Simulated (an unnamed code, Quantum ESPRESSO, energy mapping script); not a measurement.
# CuF2 monolayer: energy mapping under PBE+U (6.6 eV), QE, GBRV

How strongly do the moments of CuF2 monolayer couple under PBE+U (6.6 eV), QE, GBRV? The plan is to run several orders and fit a Heisenberg model.

Method: PBE with U = 6.6 eV on Cu d, ortho-atomic projectors; plane waves, U on orthogonalised atomic orbitals unless named otherwise, collinear spin, no spin–orbit coupling, in Quantum ESPRESSO 7.5.

Most raw output is cut from this account.

## Step 1: Starting point

The cell holds 3 atoms: 1 Cu and 2 F. Cell: a = 3.733 Å, b = 3.733 Å, c = 15.000 Å, α = 90.0°, β = 90.0°, γ = 90.0°. It derives from CuF2. one layer cut from the bulk crystal, unrelaxed, 15 A of vacuum. Vacuum lies along c.

The cell comes from a database of computed structures, and need not be the one that the compound takes in experiment.

A Hubbard U penalises fractional filling of the shell. It raises the cost of virtual hops to the neighbours, so couplings that rest on such hops usually weaken. These runs use Quantum ESPRESSO.

## Step 2: A first run with parallel moments

One run in the crystal's own cell, under PBE with U = 4.8 eV on Cu d, ortho-atomic projectors, Quantum ESPRESSO with GBRV potentials, shows which elements keep a moment. Transition or f elements with 0.3 μB or more enter the spin model; moments induced on other atoms do not.

pw.in reads:

```
&control
  calculation = 'scf'
  prefix = 'pw'
  outdir = './tmp/'
  pseudo_dir = './pseudo/'
  verbosity = 'low'
/
&system
  ibrav = 0
  nat = 3
  ntyp = 2
  ecutwfc = 45
  ecutrho = 360
  nbnd = 26
  occupations = 'smearing'
  smearing = 'fd'
  degauss = 0.00367493
  nspin = 2
  starting_magnetization(1) = 0.0526
/
&electrons
  conv_thr = 7.5e-09
  electron_maxstep = 120
  mixing_beta = 0.3
  mixing_mode = 'plain'
/
ATOMIC_SPECIES
  Cu 63.5460 Cu.upf
  F 18.9984 F.upf
CELL_PARAMETERS angstrom
  3.73279800 0.00000000 0.00000000
  0.00000000 3.73279800 0.00000000
  0.00000000 0.00000000 15.00000000
ATOMIC_POSITIONS crystal
  Cu 0.00000000 0.00000000 0.50000000
  F 0.50000000 0.00000000 0.50000000
  F 0.00000000 0.50000000 0.50000000
K_POINTS automatic
  7 7 1 0 0 0
HUBBARD {ortho-atomic}
U Cu-3d 4.8
```

Run with:

```sh
> OMP_NUM_THREADS=1 mpirun -n 8 pw.x -nk 8 -in pw.in > pw.out
```

Run time: 16 s. Hardware: 8 MPI ranks of Arm Neoverse V2, shared host; peak memory 1.7 GiB.

Spin moment in the sphere by atom:

| atom | spin moment in the sphere (μB) |
| --- | --- |
| Cu1 | 0.812 |
| F2 | 0.083 |
| F3 | 0.083 |

The run ends ferromagnetic; Cu carries the moments.

## Step 3: Order 1: parallel, cell A of 6 atoms

Each cell gets its own parallel run on the same mesh, so that most of the mesh error cancels in the differences.

The potential files are GBRV's for PBE; pw.x takes the functional from them.

pw.in reads:

```
&control
  calculation = 'scf'
  prefix = 'pw'
  outdir = './tmp/'
  pseudo_dir = './pseudo/'
  verbosity = 'low'
/
&system
  ibrav = 0
  nat = 6
  ntyp = 2
  ecutwfc = 45
  ecutrho = 360
  nbnd = 47
  occupations = 'smearing'
  smearing = 'fd'
  degauss = 0.00367493
  nspin = 2
  starting_magnetization(1) = 0.0526
/
&electrons
  conv_thr = 1.5e-08
  electron_maxstep = 120
  mixing_beta = 0.3
  mixing_mode = 'plain'
/
ATOMIC_SPECIES
  Cu 63.5460 Cu.upf
  F 18.9984 F.upf
CELL_PARAMETERS angstrom
  3.73279800 0.00000000 0.00000000
  0.00000000 7.46559600 0.00000000
  0.00000000 0.00000000 15.00000000
ATOMIC_POSITIONS crystal
  Cu 0.00000000 0.00000000 0.50000000
  Cu 0.00000000 0.50000000 0.50000000
  F 0.50000000 0.00000000 0.50000000
  F 0.50000000 0.50000000 0.50000000
  F 0.00000000 0.25000000 0.50000000
  F 0.00000000 0.75000000 0.50000000
K_POINTS automatic
  7 4 1 0 0 0
HUBBARD {ortho-atomic}
U Cu-3d 6.6
```

Run with:

```sh
> OMP_NUM_THREADS=1 mpirun -n 8 pw.x -nk 4 -in pw.in > pw.out
```

Run time: 47 s. Hardware: 8 MPI ranks; peak memory 2.5 GiB; 6.2 min of CPU time.

Spin moment in the sphere by atom:

| atom | spin moment in the sphere (μB) |
| --- | --- |
| Cu1 | 0.834 |
| Cu2 | 0.834 |
| F3 | 0.071 |
| F4 | 0.071 |
| F5 | 0.071 |
| F6 | 0.071 |

The run ends ferromagnetic.

## Step 4: Compensated +− start in cell A (6 atoms)

This order reverses 2 of the 4 neighbours at 3.73 Å, 4 of the 4 neighbours at 5.28 Å and 0 of the 4 neighbours at 7.47 Å, counted for an average magnetic atom.

Edit pw.in of step 3 so:

```diff
@@ -10,6 +10,6 @@
   nat = 6
-  ntyp = 2
+  ntyp = 3
   ecutwfc = 45
   ecutrho = 360
-  nbnd = 47
+  nbnd = 46
   occupations = 'smearing'
@@ -19,2 +19,3 @@
   starting_magnetization(1) = 0.0526
+  starting_magnetization(2) = -0.0526
 /
@@ -27,3 +28,4 @@
 ATOMIC_SPECIES
-  Cu 63.5460 Cu.upf
+  Cu1 63.5460 Cu.upf
+  Cu2 63.5460 Cu.upf
   F 18.9984 F.upf
@@ -34,4 +36,4 @@
 ATOMIC_POSITIONS crystal
-  Cu 0.00000000 0.00000000 0.50000000
-  Cu 0.00000000 0.50000000 0.50000000
+  Cu1 0.00000000 0.00000000 0.50000000
+  Cu2 0.00000000 0.50000000 0.50000000
   F 0.50000000 0.00000000 0.50000000
@@ -43,2 +45,3 @@
 HUBBARD {ortho-atomic}
-U Cu-3d 6.6
+U Cu1-3d 6.6
+U Cu2-3d 6.6
```

Elapsed: 58 s, on 8 MPI ranks; peak memory 2.5 GiB; 7.7 min of CPU time.

Spin moment in the sphere by atom:

| atom | spin moment in the sphere (μB) |
| --- | --- |
| Cu1 | 0.808 |
| Cu2 | -0.808 |
| F3 | 0.064 |
| F4 | -0.064 |
| F5 | 0.000 |
| F6 | 0.000 |

The run ends antiferromagnetic, 50.34 meV a magnetic atom below the parallel order of its cell.

## Step 5: Run 3 (parallel; cell B, 6 atoms)

The parallel order again, as the reference for this cell.

This run holds the same structure in another cell (a 3.733 → 5.279 Å, γ 90.0 → 45.0°).

pw.in reads:

```
&control
  calculation = 'scf'
  prefix = 'pw'
  outdir = './tmp/'
  pseudo_dir = './pseudo/'
  verbosity = 'low'
/
&system
  ibrav = 0
  nat = 6
  ntyp = 2
  ecutwfc = 45
  ecutrho = 360
  nbnd = 47
  occupations = 'smearing'
  smearing = 'fd'
  degauss = 0.00367493
  nspin = 2
  starting_magnetization(1) = 0.0526
/
&electrons
  conv_thr = 1.5e-08
  electron_maxstep = 120
  mixing_beta = 0.3
  mixing_mode = 'plain'
/
ATOMIC_SPECIES
  Cu 63.5460 Cu.upf
  F 18.9984 F.upf
CELL_PARAMETERS angstrom
  3.73279800 3.73279800 0.00000000
  0.00000000 7.46559600 0.00000000
  0.00000000 0.00000000 15.00000000
ATOMIC_POSITIONS crystal
  Cu 0.00000000 0.00000000 0.50000000
  Cu 0.00000000 0.50000000 0.50000000
  F 0.50000000 0.75000000 0.50000000
  F 0.50000000 0.25000000 0.50000000
  F 0.00000000 0.25000000 0.50000000
  F 0.00000000 0.75000000 0.50000000
K_POINTS automatic
  7 7 1 0 0 0
HUBBARD {ortho-atomic}
U Cu-3d 6.6
```

Run with:

```sh
> OMP_NUM_THREADS=1 mpirun -n 8 pw.x -nk 8 -in pw.in > pw.out
```

It took 66 s on 8 MPI ranks; peak memory 3.3 GiB.

The run ends ferromagnetic. For each magnetic atom its energy differs from the parallel run of the first cell by -0.02 meV, an error that one common reference would have brought in.

## Step 6: Compensated +− start in cell B (6 atoms)

This order reverses 4 of the 4 neighbours at 3.73 Å, 0 of the 4 neighbours at 5.28 Å and 0 of the 4 neighbours at 7.47 Å, counted for an average magnetic atom.

Edit pw.in of step 5 so:

```diff
@@ -10,6 +10,6 @@
   nat = 6
-  ntyp = 2
+  ntyp = 3
   ecutwfc = 45
   ecutrho = 360
-  nbnd = 47
+  nbnd = 46
   occupations = 'smearing'
@@ -19,2 +19,3 @@
   starting_magnetization(1) = 0.0526
+  starting_magnetization(2) = -0.0526
 /
@@ -27,3 +28,4 @@
 ATOMIC_SPECIES
-  Cu 63.5460 Cu.upf
+  Cu1 63.5460 Cu.upf
+  Cu2 63.5460 Cu.upf
   F 18.9984 F.upf
@@ -34,4 +36,4 @@
 ATOMIC_POSITIONS crystal
-  Cu 0.00000000 0.00000000 0.50000000
-  Cu 0.00000000 0.50000000 0.50000000
+  Cu1 0.00000000 0.00000000 0.50000000
+  Cu2 0.00000000 0.50000000 0.50000000
   F 0.50000000 0.75000000 0.50000000
@@ -43,2 +45,3 @@
 HUBBARD {ortho-atomic}
-U Cu-3d 6.6
+U Cu1-3d 6.6
+U Cu2-3d 6.6
```

It took 75 s on 8 MPI ranks; peak memory 4.2 GiB; 10 min of CPU time.

The run ends antiferromagnetic, 92.20 meV a magnetic atom below the parallel order of its cell.

## Step 7: Order 5: parallel, cell C of 9 atoms

A new cell needs its own zero of energy.

pw.in reads:

```
&control
  calculation = 'scf'
  prefix = 'pw'
  outdir = './tmp/'
  pseudo_dir = './pseudo/'
  verbosity = 'low'
/
&system
  ibrav = 0
  nat = 9
  ntyp = 2
  ecutwfc = 45
  ecutrho = 360
  nbnd = 68
  occupations = 'smearing'
  smearing = 'fd'
  degauss = 0.00367493
  nspin = 2
  starting_magnetization(1) = 0.0526
/
&electrons
  conv_thr = 2.2e-08
  electron_maxstep = 120
  mixing_beta = 0.3
  mixing_mode = 'plain'
/
ATOMIC_SPECIES
  Cu 63.5460 Cu.upf
  F 18.9984 F.upf
CELL_PARAMETERS angstrom
  3.73279800 3.73279800 0.00000000
  0.00000000 11.19839400 0.00000000
  0.00000000 0.00000000 15.00000000
ATOMIC_POSITIONS crystal
  Cu 0.00000000 0.00000000 0.50000000
  Cu 0.00000000 0.33333333 0.50000000
  Cu 0.00000000 0.66666667 0.50000000
  F 0.50000000 0.83333333 0.50000000
  F 0.50000000 0.16666667 0.50000000
  F 0.50000000 0.50000000 0.50000000
  F 0.00000000 0.16666667 0.50000000
  F 0.00000000 0.50000000 0.50000000
  F 0.00000000 0.83333333 0.50000000
K_POINTS automatic
  9 3 1 0 0 0
HUBBARD {ortho-atomic}
U Cu-3d 6.6
```

Run with:

```sh
> OMP_NUM_THREADS=1 mpirun -n 8 pw.x -nk 4 -in pw.in > pw.out
```

It took 2.2 min on 8 MPI ranks; peak memory 3.7 GiB.

The run ends ferromagnetic. For each magnetic atom its energy differs from the parallel run of the first cell by -0.02 meV, an error that one common reference would have brought in.

## Step 8: Run 6 (uncompensated ++−; cell C, 9 atoms)

This order reverses 2.67 of the 4 neighbours at 3.73 Å, 1.33 of the 4 neighbours at 5.28 Å and 2.67 of the 4 neighbours at 7.47 Å, counted for an average magnetic atom.

Edit pw.in of step 7 so:

```diff
@@ -10,6 +10,6 @@
   nat = 9
-  ntyp = 2
+  ntyp = 3
   ecutwfc = 45
   ecutrho = 360
-  nbnd = 68
+  nbnd = 67
   occupations = 'smearing'
@@ -19,2 +19,3 @@
   starting_magnetization(1) = 0.0526
+  starting_magnetization(2) = -0.0526
 /
@@ -27,3 +28,4 @@
 ATOMIC_SPECIES
-  Cu 63.5460 Cu.upf
+  Cu1 63.5460 Cu.upf
+  Cu2 63.5460 Cu.upf
   F 18.9984 F.upf
@@ -34,5 +36,5 @@
 ATOMIC_POSITIONS crystal
-  Cu 0.00000000 0.00000000 0.50000000
-  Cu 0.00000000 0.33333333 0.50000000
-  Cu 0.00000000 0.66666667 0.50000000
+  Cu1 0.00000000 0.00000000 0.50000000
+  Cu1 0.00000000 0.33333333 0.50000000
+  Cu2 0.00000000 0.66666667 0.50000000
   F 0.50000000 0.83333333 0.50000000
@@ -46,2 +48,3 @@
 HUBBARD {ortho-atomic}
-U Cu-3d 6.6
+U Cu1-3d 6.6
+U Cu2-3d 6.6
```

It took 2.6 min on 8 MPI ranks; peak memory 3.8 GiB; 21 min of CPU time.

The run ends ferrimagnetic, 64.82 meV a magnetic atom below the parallel order of its cell.

## Step 9: Order 7: parallel, cell D of 9 atoms

This run holds the same structure in another cell (a 5.279 → 3.733 Å, γ 45.0 → 90.0°).

pw.in reads:

```
&control
  calculation = 'scf'
  prefix = 'pw'
  outdir = './tmp/'
  pseudo_dir = './pseudo/'
  verbosity = 'low'
/
&system
  ibrav = 0
  nat = 9
  ntyp = 2
  ecutwfc = 45
  ecutrho = 360
  nbnd = 68
  occupations = 'smearing'
  smearing = 'fd'
  degauss = 0.00367493
  nspin = 2
  starting_magnetization(1) = 0.0526
/
&electrons
  conv_thr = 2.2e-08
  electron_maxstep = 120
  mixing_beta = 0.3
  mixing_mode = 'plain'
/
ATOMIC_SPECIES
  Cu 63.5460 Cu.upf
  F 18.9984 F.upf
CELL_PARAMETERS angstrom
  3.73279800 0.00000000 0.00000000
  0.00000000 11.19839400 0.00000000
  0.00000000 0.00000000 15.00000000
ATOMIC_POSITIONS crystal
  Cu 0.00000000 0.00000000 0.50000000
  Cu 0.00000000 0.33333333 0.50000000
  Cu 0.00000000 0.66666667 0.50000000
  F 0.50000000 0.00000000 0.50000000
  F 0.50000000 0.33333333 0.50000000
  F 0.50000000 0.66666667 0.50000000
  F 0.00000000 0.16666667 0.50000000
  F 0.00000000 0.50000000 0.50000000
  F 0.00000000 0.83333333 0.50000000
K_POINTS automatic
  7 3 1 0 0 0
HUBBARD {ortho-atomic}
U Cu-3d 6.6
```

It took 91 s on 8 MPI ranks; peak memory 3.5 GiB.

The run ends ferromagnetic. For each magnetic atom its energy differs from the parallel run of the first cell by 0.03 meV, an error that one common reference would have brought in.

## Step 10: Run 8 (uncompensated ++−; cell D, 9 atoms)

This order reverses 1.33 of the 4 neighbours at 3.73 Å, 2.67 of the 4 neighbours at 5.28 Å and 1.33 of the 4 neighbours at 7.47 Å, counted for an average magnetic atom.

Edit pw.in of step 9 so:

```diff
@@ -10,6 +10,6 @@
   nat = 9
-  ntyp = 2
+  ntyp = 3
   ecutwfc = 45
   ecutrho = 360
-  nbnd = 68
+  nbnd = 67
   occupations = 'smearing'
@@ -19,2 +19,3 @@
   starting_magnetization(1) = 0.0526
+  starting_magnetization(2) = -0.0526
 /
@@ -27,3 +28,4 @@
 ATOMIC_SPECIES
-  Cu 63.5460 Cu.upf
+  Cu1 63.5460 Cu.upf
+  Cu2 63.5460 Cu.upf
   F 18.9984 F.upf
@@ -34,5 +36,5 @@
 ATOMIC_POSITIONS crystal
-  Cu 0.00000000 0.00000000 0.50000000
-  Cu 0.00000000 0.33333333 0.50000000
-  Cu 0.00000000 0.66666667 0.50000000
+  Cu1 0.00000000 0.00000000 0.50000000
+  Cu1 0.00000000 0.33333333 0.50000000
+  Cu2 0.00000000 0.66666667 0.50000000
   F 0.50000000 0.00000000 0.50000000
@@ -46,2 +48,3 @@
 HUBBARD {ortho-atomic}
-U Cu-3d 6.6
+U Cu1-3d 6.6
+U Cu2-3d 6.6
```

Wall time 1.9 min (8 MPI ranks); peak memory 3.5 GiB; 15 min of CPU time.

The run ends ferrimagnetic, 34.08 meV a magnetic atom below the parallel order of its cell.

## Step 11: From energies to couplings

Each energy difference is a sum of couplings weighted by the pairs that the order reverses. A few near shells are fitted to the differences by least squares. Energies are those extrapolated to zero occupation width, not the free energies F.

The orders that converged (zero: parallel moments in the same cell):

| order | atoms | energy (meV a magnetic atom) | moments (μB) | moments kept as typed | opposed neighbours at 3.73, 5.28, 7.47 Å |
| --- | --- | --- | --- | --- | --- |
| parallel in cell A | 6 | 0.00 | 0.83 | yes | 0, 0, 0 |
| compensated +− in cell A | 6 | -50.34 | 0.81 | yes | 2, 4, 0 |
| parallel in cell B | 6 | 0.00 | 0.83 | yes | 0, 0, 0 |
| compensated +− in cell B | 6 | -92.20 | 0.79 | yes | 4, 0, 0 |
| parallel in cell C | 9 | 0.00 | 0.83 | yes | 0, 0, 0 |
| uncompensated ++− in cell C | 9 | -64.82 | 0.78 to 0.81 | yes | 2.67, 1.33, 2.67 |
| parallel in cell D | 9 | 0.00 | 0.83 | yes | 0, 0, 0 |
| uncompensated ++− in cell D | 9 | -34.08 | 0.81 to 0.82 | yes | 1.33, 2.67, 1.33 |

Couplings from the energies, with E = −Σ J e·e over ordered pairs:

| pair | distance (Å) | neighbours | J (meV) |
| --- | --- | --- | --- |
| Cu–Cu | 3.73 | 4 | -11.5 |
| Cu–Cu | 5.28 | 4 | -0.508 |
| Cu–Cu | 7.47 | 4 | -0.339 |

Adding the shell at 8.35 Å gives -12, -0.53, -0.31 and 0.056 meV and a mean-field temperature of 331 K, an exact solve that tests nothing.

Limits of this fit: couplings between layers, chains or clusters are absent from the fit or under 2 % of the largest, so temperatures below mark short-range order.

In mean field these couplings order at 331 K, and give a Curie–Weiss temperature of -383 K.

## Step 12: Monte Carlo

Mean field ignores fluctuations and overstates the ordering temperature, so the model is also sampled. The heat capacity peaks where order sets in.

Classical unit spins with these couplings on 26×18×1 copies of a cell that holds the lowest order (936 spins), heat-bath sweeps, cooled from random directions, 1188 sweeps to settle and 3566 measured at each temperature, averaged over 8 runs.

| T (K) | heat capacity (k_B a spin) |
| --- | --- |
| 39.7 | 1.05 |
| 67.9 | 1.11 |
| 110 | 1.22 |
| 138 | 1.46 |
| 167 | 1.63 |
| 209 | 1.20 |
| 237 | 0.95 |
| 265 | 0.74 |
| 293 | 0.59 |
| 336 | 0.44 |
| 364 | 0.38 |

The smoothed heat capacity has a broad peak at 160 K. An isotropic layer has no long-range order above 0 K, so no order parameter is shown.

## Step 13: Summary of results

```json
{
  "lowest order tried": "compensated +− in cell B",
  "largest fitted value, Cu–Cu at 3.73 Å": "-11.5 meV",
  "ordering temperature, mean field": "331 K",
  "heat-capacity peak, Monte Carlo": "160 K"
}
```

**Reading.** Of the orders tried, CuF2 monolayer prefers the order “compensated +− in cell B” under PBE+U (6.6 eV), QE, GBRV, with 4 of 4 neighbours at 3.73 Å, 0 of 4 neighbours at 5.28 Å and 0 of 4 neighbours at 7.47 Å opposed. The largest fitted coupling is the Cu–Cu pair at 3.73 Å, antiferromagnetic at -12 meV, across a ligand at about 180°. The orders also reverse pairs at 8.35 Å, which are not fitted, so the fitted values hold their part too. With 4 differences for 3 couplings the fit misses by 0.29 meV at most, a small part of the spread. In the fitted orders moments change by up to 6.3 % against the parallel run of the same cell, so the mapping is rough. The fitted couplings above 2 % of the largest link the moments within layers only, where isotropic couplings give no order above 0 K. The peak at 160 K marks where short-range order sets in on this finite lattice; real ordering needs anisotropy.

1 further run of the session is left out of this account and of its counts and ranges: runs hit by known faults of a program or its files, repeats, responses too ill-conditioned to give a U, cells squeezed past sense, harmless faults, or fits whose shells could not be counted again from the structure.

[Logs and program files are shortened in this print: banners, set-up blocks, solver, clock and traceback lines can be left out without a mark of their own.]

[Logs are printed without paths, hosts, clocks, repeated set-up lines and the standing remarks that a program may print on its own settings, such as how far it seeks lower states.]

[Hosts, paths, dates, database ids (printed as entryN), source tags and the programs' standing remarks are cut or masked in the printed files.]

[Where a cell is said to come from a database of computed structures, the database is the Materials Project.]
